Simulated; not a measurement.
## What other settings do to the phonons of Ac (Fm-3m, 1 atom in the cell)

Wanted: the effect of changed and faulty phonon settings on Ac (Fm-3m, 1 atom in the cell).

Program: an electronic-structure code. Level of theory: DFT PBEsol, scalar-relativistic, plane waves, PAW. Results are calculated unless marked as measured.

Most raw output is cut from this account.

## (1) Starting point

The structure is cubic, space group Fm-3m (No. 225). Conventional cell: a = 5.311 Å, b = 5.311 Å, c = 5.311 Å, α = 90.00°, β = 90.00°, γ = 90.00°. Nearest to Ac lie 12 Ac at 3.76 Å.

## (2) Response at finite wavevector

Stability and thermal properties need the whole zone. Linear response on a 4×4×4 q mesh gives force constants as far as a supercell of that size would.

File input.yaml:

```yaml
crystal:
  lattice:
    - [0.0, 2.6555, 2.6555]
    - [2.6555, 0.0, 2.6555]
    - [2.6555, 2.6555, 0.0]
  atoms:
    - { symbol: Ac, position: [0.0, 0.0, 0.0] }
kpoints:
  mp_grid: { grid: [16, 16, 16] }
hamiltonian:
  xc: pbesol
scf:
  occupations: { method: methfessel_paxton, width: 0.2 }
output:
  eigenvalues: true
phonons:
  method: dfpt
  qmesh: [4, 4, 4]
  temperatures: { t_max: 400, t_step: 50 }
  qpath:
    path:
      - [[0.0, 0.0, 0.0], [0.5, 0.0, 0.5], [0.625, 0.25, 0.625]]
      - [[0.375, 0.375, 0.75], [0.0, 0.0, 0.0], [0.5, 0.5, 0.5], [0.5, 0.25, 0.75], [0.5, 0.0, 0.5]]
    npoints: 10
```

The run is started by

```
$ dft run input.yaml --threads 4 --pin off --max-ram 14336MiB --backend cpu --events-out ev --progress --plain --runs-dir out
```

Elapsed: 7 min, on 4 threads of Arm Neoverse V2, shared host; peak memory 8.1 GiB; 27 min of CPU time.

Numbers from this step:

- volume per atom: 37.45 Å³
- gap on the k-mesh: 0 eV
- sum-rule residual before enforcement: 1.15e-4 eV/Å²
- lowest frequency on the path: 0 cm⁻¹
- highest frequency on the path or at a solved wavevector: 97.8 cm⁻¹
- mean frequency: 55.3 cm⁻¹
- Debye temperature (second moment): 106 K
- logarithmic mean frequency: 53.1 cm⁻¹
- lowest mode on the q mesh (acoustic modes at Γ apart): 23.21 cm⁻¹
- zero-point energy per atom: 10.29 meV
- heat capacity at 300 K: 24.78 J/(mol atoms K)
- vibrational entropy at 300 K: 59.13 J/(mol atoms K)

Frequencies (cm⁻¹) solved at each irreducible wavevector; negative means imaginary. Frequencies by wavevector, by row:

| q in reciprocal lattice units | star | mode 1 | mode 2 | mode 3 |
| --- | --- | --- | --- | --- |
| 0 0 0 | 1 | 0 | 0 | 0 |
| 0 0 0.25 | 8 | 32.1 | 32.1 | 65.5 |
| 0 0 -0.5 | 4 | 23.2 | 23.2 | 82.6 |
| 0 0.25 0.25 | 6 | 50.5 | 50.5 | 56 |
| 0 0.25 -0.5 | 24 | 45.6 | 58.5 | 71.2 |
| 0 0.25 -0.25 | 12 | 42.1 | 62.4 | 68.2 |
| 0 -0.5 -0.5 | 3 | 61.7 | 61.7 | 97.8 |
| 0.25 -0.5 -0.25 | 6 | 60.9 | 61.9 | 61.9 |

Symmetry leaves 8 wavevectors to solve. The lowest mode among them, the acoustic zeros apart, lies at q = (0, 0, -0.5) and is real, 23.2 cm⁻¹.

## (3) Test: a typed displacement of 0.002 Å

The change under test: a typed displacement of 0.002 Å. A short step drowns in force noise and a long one picks up anharmonic terms. Against the base run the input also has finite displacements, to which this key belongs, in place of linear response, in a 2×2×2 supercell.

input.yaml, as its differences from that of step 2:

```diff
@@ -16,4 +16,4 @@
 phonons:
-  method: dfpt
-  qmesh: [4, 4, 4]
+  method: fd
+  supercell: [2, 2, 2]
   temperatures: { t_max: 400, t_step: 50 }
@@ -24 +24,2 @@
     npoints: 10
+  amplitude: 0.002
```

Run time: 84 s. Hardware: 4 threads; peak memory 3.5 GiB; 5.6 min of CPU time.

This step gave:

```
atoms in the supercell               : 8
sum-rule residual before enforcement : 1.79e-5 eV/Å²
mean frequency                       : 55 cm⁻¹
Debye temperature (second moment)    : 109 K
logarithmic mean frequency           : 50.1 cm⁻¹
zero-point energy per atom           : 10.23 meV
vibrational entropy at 300 K         : 60.57 J/(mol atoms K)
```

With no gap, or one that is small against the smearing, the frequencies hang on the k mesh and the smearing, most of all near Kohn anomalies.

## (4) Test: Methfessel-Paxton smearing 0.05 eV

The change under test: Methfessel-Paxton smearing 0.05 eV. Smearing changes how the states near the Fermi level or the gap screen a displacement. Against the base run the input also has a 2×2×2 q mesh.

input.yaml, the sections that differ from step 3:

```yaml
scf:
  occupations: { method: methfessel_paxton, width: 0.05 }
phonons:
  method: dfpt
  qmesh: [2, 2, 2]
  temperatures: { t_max: 400, t_step: 50 }
  qpath:
    path:
      - [[0.0, 0.0, 0.0], [0.5, 0.0, 0.5], [0.625, 0.25, 0.625]]
      - [[0.375, 0.375, 0.75], [0.0, 0.0, 0.0], [0.5, 0.5, 0.5], [0.5, 0.25, 0.75], [0.5, 0.0, 0.5]]
    npoints: 10
# crystal, kpoints, hamiltonian, output: as in step 3
```

Elapsed: 61 s, on 4 threads; peak memory 2.6 GiB.

This step gave:

```
sum-rule residual before enforcement                    : 2.03e-4 eV/Å²
highest frequency on the path or at a solved wavevector : 95.84 cm⁻¹
mean frequency                                          : 57.3 cm⁻¹
Debye temperature (second moment)                       : 112 K
logarithmic mean frequency                              : 53.4 cm⁻¹
lowest mode on the q mesh (acoustic modes at Γ apart)   : 32.08 cm⁻¹
zero-point energy per atom                              : 10.66 meV
heat capacity at 300 K                                  : 24.77 J/(mol atoms K)
vibrational entropy at 300 K                            : 58.98 J/(mol atoms K)
```

Frequencies (cm⁻¹) solved at each irreducible wavevector; negative means imaginary. Frequencies by wavevector, by row:

| q in reciprocal lattice units | star | mode 1 | mode 2 | mode 3 |
| --- | --- | --- | --- | --- |
| 0 0 0 | 1 | 0 | 0 | 0 |
| 0 0 -0.5 | 4 | 32.1 | 32.1 | 84.4 |
| 0 -0.5 -0.5 | 3 | 62.5 | 62.5 | 95.8 |

With Methfessel-Paxton smearing 0.05 eV the modes at the wavevectors that both meshes hold move by up to 8.9 cm⁻¹.

## (5) Results

* highest frequency, base (4×4×4): 97.8 cm⁻¹
* highest frequency, a typed displacement of 0.002 Å (2×2×2): 97.8 cm⁻¹
* highest frequency, Methfessel-Paxton smearing 0.05 eV (2×2×2): 95.8 cm⁻¹

In words: With Methfessel-Paxton smearing 0.05 eV the modes at the wavevectors that both meshes hold move by up to 8.9 cm⁻¹. The volume was held at that of the database entry and not relaxed, so the modes belong to a cell under 3.81 GPa at this level. With no gap, or one that is small against the smearing, the frequencies hang on the k mesh and the smearing, most of all near Kohn anomalies. Spin-orbit coupling is left out, which can matter for the heavy elements here. These are harmonic frequencies at zero temperature: anharmonic shifts, linewidths and thermal expansion are left out.

[Logs are printed without paths, hosts, clocks, repeated set-up lines and the standing remarks that a program may print on its own settings, such as how far it seeks lower states.]

[Hosts, paths, dates, database ids (printed as entryN), source tags and the programs' standing remarks are cut or masked in the printed files.]
